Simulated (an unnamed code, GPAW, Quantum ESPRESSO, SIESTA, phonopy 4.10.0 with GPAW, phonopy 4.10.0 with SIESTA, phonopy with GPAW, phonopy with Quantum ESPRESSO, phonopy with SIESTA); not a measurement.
# ZrN (Fm-3m): modes at Γ in several programs, part 2 of 2

Aim: the zone-centre modes of ZrN (Fm-3m) from the forces on displaced atoms, in more than one program.

Quantum ESPRESSO 7.5; DFT LDA, plane waves, GBRV ultrasoft pseudopotentials (first level; the others are named where they enter).

So far, highest optical zone-centre mode (no LO-TO term) (cm⁻¹): step 5 (from forces to phonons, Quantum ESPRESSO LDA (own cell)) 513.

### Step 8. From forces to phonons, GPAW LDA (own cell)

Level of this step: DFT LDA, scalar-relativistic, plane waves, GPAW PAW setups (phonopy 4.10.0 with GPAW).

phonons.py

```python
import numpy as np
import phonopy

ph = phonopy.load('phonopy_disp.yaml', produce_fc=False, is_nac=False)
f = np.load('forces.npy')
ph.forces = f - f.mean(axis=1, keepdims=True)
ph.produce_force_constants()
ph.symmetrize_force_constants()
ph.run_qpoints([[0, 0, 0]])
print('THz', np.round(ph.qpoints.frequencies[0], 3))
ph.set_irreps([0, 0, 0], degeneracy_tolerance=0.05)
ph.show_irreps()
```

Run with:

```bash
$ python phonons.py
```

Output:

```text
THz [ 0.     0.     0.    15.309 15.309 15.309]

-------------------------------
  Irreducible representations
-------------------------------
q-point: [0. 0. 0.]
Point group: m-3m
Point group at q-point: m-3m

Original rotation matrices:

     1         2         3         4         5         6
 --------  --------  --------  --------  --------  --------
  1  0  0  -1  0  0   1  1  1  -1 -1 -1   0  1  0   0 -1  0
  0  1  0   0 -1  0   0  0 -1   0  0  1   1  0  0  -1  0  0
  0  0  1   0  0 -1  -1  0  0   1  0  0  -1 -1 -1   1  1  1

     7         8         9        10        11        12
 --------  --------  --------  --------  --------  --------
  0  0 -1   0  0  1  -1 -1 -1   1  1  1   0 -1  0   0  1  0
  1  1  1  -1 -1 -1   0  0  1   0  0 -1  -1  0  0   1  0  0
  0 -1  0   0  1  0   0  1  0   0 -1  0   0  0 -1   0  0  1

    13        14        15        16        17        18
 --------  --------  --------  --------  --------  --------
  0  0  1   0  0 -1  -1  0  0   1  0  0   0  0  1   0  0 -1
 -1 -1 -1   1  1  1   0 -1  0   0  1  0   1  0  0  -1  0  0
  1  0  0  -1  0  0   1  1  1  -1 -1 -1   0  1  0   0 -1  0

    19        20        21        22        23        24
 --------  --------  --------  --------  --------  --------
 -1  0  0   1  0  0  -1 -1 -1   1  1  1   0 -1  0   0  1  0
  1  1  1  -1 -1 -1   0  1  0   0 -1  0   0  0 -1   0  0  1
  0  0 -1   0  0  1   1  0  0  -1  0  0   1  1  1  -1 -1 -1

    25        26        27        28        29        30
 --------  --------  --------  --------  --------  --------
  0  1  0   0 -1  0   0  0 -1   0  0  1   1  0  0  -1  0  0
 -1 -1 -1   1  1  1   0 -1  0   0  1  0   0  0  1   0  0 -1
  0  0  1   0  0 -1  -1  0  0   1  0  0  -1 -1 -1   1  1  1

    31        32        33        34        35        36
 --------  --------  --------  --------  --------  --------
  1  1  1  -1 -1 -1   0  1  0   0 -1  0   0  0 -1   0  0  1
[...]
37        38        39        40        41        42
 --------  --------  --------  --------  --------  --------
[...]
43        44        45        46        47        48
 --------  --------  --------  --------  --------  --------
[...]
Transformation matrix:

 0.000  0.500  0.500
 0.500  0.000  0.500
 0.500  0.500  0.000

Rotation matrices after transformation matrix:

     E         i        C4        S4       C4^2       sgh
 --------  --------  --------  --------  --------  --------
[...]
C4        S4       C4^2       sgh       C2        sgd
 --------  --------  --------  --------  --------  --------
[...]
C4^2       sgh       C2        sgd       C3        S6
 --------  --------  --------  --------  --------  --------
[...]
C2        sgd       C3        S6        C4        S4
 --------  --------  --------  --------  --------  --------
[...]
C3        S6        C2        sgd       C3        S6
 --------  --------  --------  --------  --------  --------
[...]
C4        S4        C3        S6        C4        S4
 --------  --------  --------  --------  --------  --------
[...]
0  1  0   0 -1  0   0  0  1   0  0 -1   0  0  1   0  0 -1
  1  0  0  -1  0  0   1  0  0  -1  0  0   0 -1  0   0  1  0

    C3        S6        C2        sgd       C3        S6
 --------  --------  --------  --------  --------  --------
  0 -1  0   0  1  0  -1  0  0   1  0  0   0 -1  0   0  1  0
  0  0  1   0  0 -1   0  0  1   0  0 -1   0  0 -1   0  0  1
 -1  0  0   1  0  0   0  1  0   0 -1  0   1  0  0  -1  0  0

    C2        sgd       C3        S6        C4        S4
 --------  --------  --------  --------  --------  --------
 -1  0  0   1  0  0   0  1  0   0 -1  0   1  0  0  -1  0  0
  0  0 -1   0  0  1   0  0 -1   0  0  1   0  0 -1   0  0  1
  0 -1  0   0  1  0  -1  0  0   1  0  0   0  1  0   0 -1  0

Character table:

  1 (  -0.000): T1u
    ( 3,   0.0) ( 3, 180.0) ( 1,   0.0) ( 1, 180.0) ( 1, 180.0) ( 1,   0.0)
    ( 1,   0.0) ( 1, 180.0) ( 1, 180.0) ( 1,   0.0) ( 1, 180.0) ( 1,   0.0)
    ( 1, 180.0) ( 1,   0.0) ( 1, 180.0) ( 1,   0.0) ( 0,   0.0) ( 0,   0.0)
    ( 1, 180.0) ( 1,   0.0) ( 0,   0.0) ( 0,   0.0) ( 1,   0.0) ( 1, 180.0)
    ( 0,   0.0) ( 0,   0.0) ( 1, 180.0) ( 1,   0.0) ( 0,   0.0) ( 0,   0.0)
    ( 1,   0.0) ( 1, 180.0) ( 0,   0.0) ( 0,   0.0) ( 1,   0.0) ( 1, 180.0)
    ( 0,   0.0) ( 0,   0.0) ( 1, 180.0) ( 1,   0.0) ( 0,   0.0) ( 0,   0.0)
    ( 1, 180.0) ( 1,   0.0) ( 0,   0.0) ( 0,   0.0) ( 1,   0.0) ( 1, 180.0)

  4 (  15.309): T1u
    ( 3,   0.0) ( 3, 180.0) ( 1,   0.0) ( 1, 180.0) ( 1, 180.0) ( 1,   0.0)
    ( 1,   0.0) ( 1, 180.0) ( 1, 180.0) ( 1,   0.0) ( 1, 180.0) ( 1,   0.0)
    ( 1, 180.0) ( 1,   0.0) ( 1, 180.0) ( 1,   0.0) ( 0,   0.0) ( 0,   0.0)
    ( 1, 180.0) ( 1,   0.0) ( 0,   0.0) ( 0,   0.0) ( 1,   0.0) ( 1, 180.0)
    ( 0,   0.0) ( 0,   0.0) ( 1, 180.0) ( 1,   0.0) ( 0,   0.0) ( 0,   0.0)
    ( 1,   0.0) ( 1, 180.0) ( 0,   0.0) ( 0,   0.0) ( 1,   0.0) ( 1, 180.0)
    ( 0,   0.0) ( 0,   0.0) ( 1, 180.0) ( 1,   0.0) ( 0,   0.0) ( 0,   0.0)
    ( 1, 180.0) ( 1,   0.0) ( 0,   0.0) ( 0,   0.0) ( 1,   0.0) ( 1, 180.0)
```

Numbers from this step:

| Item | Value |
| --- | --- |
| highest optical zone-centre mode (no LO-TO term) | 510.6 cm⁻¹ |
| lowest optical zone-centre mode | 510.6 cm⁻¹ |

No LO-TO term; unit eigenvectors of the mass-weighted matrix. Modes at Γ, with each element's share of the kinetic energy:

| mode | frequency (cm⁻¹) | symmetry | Zr % | N % |
| --- | --- | --- | --- | --- |
| 1 | 0.0 | T1u | 87 | 13 |
| 2 | 0.0 | T1u | 87 | 13 |
| 3 | 0.0 | T1u | 87 | 13 |
| 4 | 510.6 | T1u | 13 | 87 |
| 5 | 510.6 | T1u | 13 | 87 |
| 6 | 510.6 | T1u | 13 | 87 |

The highest optical mode goes from 512.6 cm⁻¹ in the first level to 510.6 cm⁻¹, in a cell 1.0 % smaller.

### Step 9. The two compared: Quantum ESPRESSO LDA GBRV ultrasoft 45 (own cell) and GPAW LDA 650 (own cell)

Modes are matched by rank at each shared wavevector, so modes of unlike symmetry can be paired where their order differs.

Numbers from this step:

```yaml
root_mean_square_difference: 1.94 cm⁻¹
largest_difference: 1.94 cm⁻¹
```

Mode numbers are those of the first run; the acoustic modes at Γ are left out. Frequencies side by side, by row:

| q (reciprocal lattice) | mode | Quantum ESPRESSO LDA GBRV ultrasoft 45 (own cell) (cm⁻¹) | GPAW LDA 650 (own cell) (cm⁻¹) |
| --- | --- | --- | --- |
| 0 0 0 | 4 | 512.6 | 510.6 |
| 0 0 0 | 5 | 512.6 | 510.6 |
| 0 0 0 | 6 | 512.6 | 510.6 |

The largest difference on the solved modes is 1.94 cm⁻¹, 0.38 % of the first level's highest frequency.

### Step 10. The level's own cell, SIESTA LDA DZP

A level has its own equilibrium cell, which is sought here; levels that aren't relaxed below take the first one's cell. Strictly confined atomic orbitals (DZP) keep the basis small; forces then carry an error of the basis and a ripple from the real-space grid.

This step: DFT LDA, numerical atomic orbitals (DZP), PseudoDojo norm-conserving pseudopotentials converted to PSML (SIESTA 5.4.2).

relax.py

```python
import os
import numpy as np
from ase.io import read, write
from ase.units import Rydberg
from ase.calculators.siesta import Siesta
from ase.calculators.siesta.parameters import Species
from ase.constraints import FixSymmetry
from ase.optimize import BFGS
from ase.filters import FrechetCellFilter

def calculator(label):
    return Siesta(label='siesta', directory=label, command='mpirun -n 4 siesta < PREFIX.fdf > PREFIX.out', xc='PW92', basis_set='DZP',
                  energy_shift=0.005 * Rydberg, mesh_cutoff=800 * Rydberg, spin='non-polarized', pseudo_path=os.path.abspath('pseudo'), symlink_pseudos=True,
                  species=[Species(symbol=e, basis_set='DZP', pseudopotential=e + '.psml') for e in ['Zr', 'N']],
                  fdf_arguments={'kgrid.MonkhorstPack': ['16 0 0 0.0', '0 16 0 0.0', '0 0 16 0.0'], 'SCF.DM.Tolerance': 1e-6, 'MaxSCFIterations': 200, 'SCF.MustConverge': True,
                                 'ElectronicTemperature': '0.1 eV', 'SCF.Mixer.Weight': 0.2, 'SCF.Mixer.History': 8, 'Diag.ParallelOverK': True,
                                 'Grid.CellSampling': ['0.5 0.5 0.0', '0.5 0.0 0.5', '0.0 0.5 0.5']})

atoms = read('POSCAR')
atoms.set_constraint(FixSymmetry(atoms, symprec=1e-3))
atoms.calc = calculator('relax')
opt = BFGS(FrechetCellFilter(atoms), trajectory='relax.traj')
if not opt.run(fmax=0.002, steps=80):
    raise RuntimeError('relaxation not converged')
print('cell', atoms.cell.cellpar().round(4), 'volume per atom', round(atoms.get_volume() / len(atoms), 4))
```

POSCAR

```
Zr N 
 1.0000000000000000
     0.0000000000000000    2.2626724000000009    2.2626723999999996
     2.2626723999999991    0.0000000000000000    2.2626723999999996
     2.2626723999999991    2.2626724000000009    0.0000000000000000
 Zr  N  
   1   1
Direct
  0.5000000000000000  0.5000000000000000  0.5000000000000000
  0.0000000000000000  0.0000000000000000  0.0000000000000000
```

Run with:

```bash
$ python relax.py
```

Output:

```text
[clock times left out]
Step          Energy          fmax
BFGS:    0    -1664.561307        0.323907
BFGS:    1    -1664.564747        0.174145
BFGS:    2    -1664.566232        0.010156
BFGS:    3    -1664.566236        0.000367
cell [ 3.2165  3.2165  3.2165 60.     60.     60.    ] volume per atom 11.7653
```

The steps of the relaxation:

| step | energy less that of the first step (eV) | volume (Å³) |
| --- | --- | --- |
| 1 | 0.0000 | 23.17 |
| 2 | -0.0034 | 23.33 |
| 3 | -0.0049 | 23.52 |
| 4 | -0.0049 | 23.53 |

| conventional cell, symmetrised | before | after | change |
| --- | --- | --- | --- |
| a (Å) | 4.525 | 4.549 | +0.5 % |
| b (Å) | 4.525 | 4.549 | +0.5 % |
| c (Å) | 4.525 | 4.549 | +0.5 % |
| volume (Å³/atom) | 11.58 | 11.77 | +1.6 % |

The relaxed structure:

```
Zr N
1.0
     0.00000    2.27440    2.27440
     2.27440    0.00000    2.27440
     2.27440    2.27440    0.00000
Zr N
1 1
Direct
  0.50000 0.50000 0.50000
  0.00000 0.00000 0.00000
```

Worked out from the results:

```yaml
volume_per_atom: 11.77 Å³
```

Its volume is 1.6 % above that of the first level.

### Step 11. Displaced cells, SIESTA LDA DZP (own cell)

forces.py

```python
import os
import numpy as np
from ase.io import read, write
from ase.units import Rydberg
from ase.calculators.siesta import Siesta
from ase.calculators.siesta.parameters import Species
from glob import glob

def calculator(label):
    return Siesta(label='siesta', directory=label, command='mpirun -n 4 siesta < PREFIX.fdf > PREFIX.out', xc='PW92', basis_set='DZP',
                  energy_shift=0.005 * Rydberg, mesh_cutoff=800 * Rydberg, spin='non-polarized', pseudo_path=os.path.abspath('pseudo'), symlink_pseudos=True,
                  species=[Species(symbol=e, basis_set='DZP', pseudopotential=e + '.psml') for e in ['Zr', 'N']],
                  fdf_arguments={'kgrid.MonkhorstPack': ['16 0 0 0.0', '0 16 0 0.0', '0 0 16 0.0'], 'SCF.DM.Tolerance': 1e-6, 'MaxSCFIterations': 200, 'SCF.MustConverge': True,
                                 'ElectronicTemperature': '0.1 eV', 'SCF.Mixer.Weight': 0.2, 'SCF.Mixer.History': 8, 'Diag.ParallelOverK': True,
                                 'Grid.CellSampling': ['0.5 0.5 0.0', '0.5 0.0 0.5', '0.0 0.5 0.5']})

forces = []
for name in sorted(glob('POSCAR-*')):
    atoms = read(name, format='vasp')
    atoms.calc = calculator(name.replace('POSCAR', 'disp'))
    forces.append(atoms.get_forces())
    print(name, 'energy', round(atoms.get_potential_energy(), 6), 'eV  largest force', round(float(abs(forces[-1]).max()), 5), 'eV/A', flush=True)
np.save('forces.npy', np.array(forces))
```

POSCAR

```
Zr N 
 1.0000000000000000
     0.0000000000000000    2.2744019000000000    2.2744019000000009
     2.2744019000000000    0.0000000000000000    2.2744019000000009
     2.2744019000000000    2.2744019000000000    0.0000000000000000
 Zr  N  
   1   1
Direct
  0.4999999999999999  0.5000000000000001  0.5000000000000000
  0.0000000000000000 -0.0000000000000000  0.0000000000000000
```

displace.py

```python
import phonopy
from phonopy.interface.calculator import read_crystal_structure, write_supercells_with_displacements

cell, info = read_crystal_structure('POSCAR', interface_mode='vasp')
ph = phonopy.Phonopy(cell, supercell_matrix=[1, 1, 1], primitive_matrix='P')
ph.generate_displacements(distance=0.02)
write_supercells_with_displacements('vasp', ph.supercell, ph.supercells_with_displacements)
ph.save('phonopy_disp.yaml')
print(len(ph.supercells_with_displacements), 'displaced supercells of', len(ph.supercell), 'atoms')
```

Run with:

```bash
$ python displace.py
$ python forces.py
```

Output:

```text
POSCAR-001 energy -1664.543441 eV  largest force 0.1696 eV/A
POSCAR-002 energy -1664.543436 eV  largest force 0.16833 eV/A
```

Worked out from the results:

```yaml
net_force_left_over_by_displaced_cell: 0.00125, 4.00e-5 eV/Å
```

The largest force component is 0.17 eV/Å.

### Step 12. From forces to phonons, SIESTA LDA DZP (own cell)

phonons.py is that of step 8.

Run with:

```bash
$ python phonons.py
```

Output:

```text
THz [-0.    -0.     0.    15.493 15.493 15.493]

-------------------------------
  Irreducible representations
-------------------------------
q-point: [0. 0. 0.]
Point group: m-3m
Point group at q-point: m-3m

Original rotation matrices:

     1         2         3         4         5         6
 --------  --------  --------  --------  --------  --------
  1  0  0  -1  0  0   1  1  1  -1 -1 -1   0  1  0   0 -1  0
  0  1  0   0 -1  0   0  0 -1   0  0  1   1  0  0  -1  0  0
  0  0  1   0  0 -1  -1  0  0   1  0  0  -1 -1 -1   1  1  1

     7         8         9        10        11        12
 --------  --------  --------  --------  --------  --------
[...]
13        14        15        16        17        18
 --------  --------  --------  --------  --------  --------
[...]
37        38        39        40        41        42
[...]
43        44        45        46        47        48
[...]
Transformation matrix:

 0.000  0.500  0.500
 0.500  0.000  0.500
 0.500  0.500  0.000

[...]
C4        S4       C4^2       sgh       C2        sgd
[...]
C4^2       sgh       C2        sgd       C3        S6
[...]
C2        sgd       C3        S6        C4        S4
[...]
C3        S6        C2        sgd       C3        S6
[...]
C4        S4        C3        S6        C4        S4
[...]
C3        S6        C2        sgd       C3        S6
 --------  --------  --------  --------  --------  --------
[...]
C2        sgd       C3        S6        C4        S4
 --------  --------  --------  --------  --------  --------
[...]
0  0 -1   0  0  1   0  0 -1   0  0  1   0  0 -1   0  0  1
  0 -1  0   0  1  0  -1  0  0   1  0  0   0  1  0   0 -1  0

Character table:

  1 (   0.000): T1u
    ( 3,   0.0) ( 3, 180.0) ( 1,   0.0) ( 1, 180.0) ( 1, 180.0) ( 1,   0.0)
    ( 1,   0.0) ( 1, 180.0) ( 1, 180.0) ( 1,   0.0) ( 1, 180.0) ( 1,   0.0)
    ( 1, 180.0) ( 1,   0.0) ( 1, 180.0) ( 1,   0.0) ( 0,   0.0) ( 0,   0.0)
[...]
4 (  15.493): T1u
[...]
( 0,   0.0) ( 0,   0.0) ( 1, 180.0) ( 1,   0.0) ( 0,   0.0) ( 0,   0.0)
    ( 1, 180.0) ( 1,   0.0) ( 0,   0.0) ( 0,   0.0) ( 1,   0.0) ( 1, 180.0)
```

Numbers from this step:

| Property | Result |
| --- | --- |
| highest optical zone-centre mode (no LO-TO term) | 516.8 cm⁻¹ |
| lowest optical zone-centre mode | 516.8 cm⁻¹ |

No LO-TO term; unit eigenvectors of the mass-weighted matrix. Modes at Γ, with each element's share of the kinetic energy:

| mode | frequency (cm⁻¹) | symmetry | Zr % | N % |
| --- | --- | --- | --- | --- |
| 1 | 0.0 | T1u | 87 | 13 |
| 2 | 0.0 | T1u | 87 | 13 |
| 3 | 0.0 | T1u | 87 | 13 |
| 4 | 516.8 | T1u | 13 | 87 |
| 5 | 516.8 | T1u | 13 | 87 |
| 6 | 516.8 | T1u | 13 | 87 |

The highest optical mode goes from 513 cm⁻¹ in the first level to 517 cm⁻¹, in a cell 1.6 % larger.

### Step 13. The two compared: Quantum ESPRESSO LDA GBRV ultrasoft 45 (own cell) and SIESTA LDA DZP (own cell)

Worked out from the results:

```yaml
root_mean_square_difference: 4.2 cm⁻¹
largest_difference: 4.2 cm⁻¹
```

Optical modes, paired by symmetry label. Frequencies side by side, by row:

| q (reciprocal lattice) | mode | Quantum ESPRESSO LDA GBRV ultrasoft 45 (own cell) (cm⁻¹) | SIESTA LDA DZP (own cell) (cm⁻¹) |
| --- | --- | --- | --- |
| 0 0 0 | 4 | 512.6 | 516.8 |
| 0 0 0 | 5 | 512.6 | 516.8 |
| 0 0 0 | 6 | 512.6 | 516.8 |

The largest difference on the solved modes is 4.2 cm⁻¹, 0.82 % of the first level's highest frequency, on a mode that goes from 513 to 517 cm⁻¹.

### Step 14. The ladder

Results are set side by side.

Optical modes at the zone centre, no LO-TO term. Levels:

| level | volume (Å³/atom) | highest (cm⁻¹) | median (cm⁻¹) | lowest optical (cm⁻¹) | imaginary modes |
| --- | --- | --- | --- | --- | --- |
| Quantum ESPRESSO LDA GBRV ultrasoft 45 (own cell) | 11.58 | 512.6 | 512.6 | 512.6 | 0 |
| GPAW LDA 650 (own cell) | 11.47 | 510.6 | 510.6 | 510.6 | 0 |
| SIESTA LDA DZP (own cell) | 11.77 | 516.8 | 516.8 | 516.8 | 0 |

The highest mode spans 510.6 to 516.8 cm⁻¹ over the rows.

### Step 15. Outcome

- space group after relaxation: Fm-3m
- highest and lowest optical mode, Quantum ESPRESSO LDA GBRV ultrasoft 45 (own cell): 513 and 513 cm⁻¹
- highest and lowest optical mode, GPAW LDA 650 (own cell): 511 and 511 cm⁻¹
- highest and lowest optical mode, SIESTA LDA DZP (own cell): 517 and 517 cm⁻¹
- highest optical zone-centre mode (no LO-TO term) (first level): 512.6 cm⁻¹

In words: With Quantum ESPRESSO LDA the optical modes of ZrN at the zone centre lie at 513 cm⁻¹, so it is stable at Γ. Each in its own relaxed cell, GPAW LDA 650 misses Quantum ESPRESSO LDA GBRV ultrasoft 45 by 0.38 %, and SIESTA LDA DZP, the farthest, misses it by 0.82 % of its highest frequency (root mean square). GPAW LDA 650 (own cell) and SIESTA LDA DZP (own cell) stand 1.2 % apart by the same measure. Where modes are paired by rank, a crossing of modes can hide larger changes than these shares show. No row of the table has an imaginary mode at the zone centre; other wavevectors were not solved. These are harmonic frequencies at zero temperature: anharmonic shifts and linewidths and thermal expansion are left out. In a metal the frequencies hang on the k mesh and the smearing, most of all near Kohn anomalies. The runs are without spin polarisation, although the cell has an odd electron count or an open d or f shell, so a magnetic state was not tested. The unnamed code's run uses PAW files made for PBE under another functional. The electrons are smeared by 0.1 eV in the forces, which acts like an electron temperature; in a metal or semimetal, modes can move by several per cent with it and with the k mesh.

[Host names and launcher messages were left out of these logs when they were recorded.]

[Logs are printed without paths, hosts, clocks, repeated set-up lines and the standing remarks that a program may print on its own settings, such as how far it seeks lower states.]

[Hosts, paths, dates, database ids (printed as entryN), source tags and the programs' standing remarks are cut or masked in the printed files.]
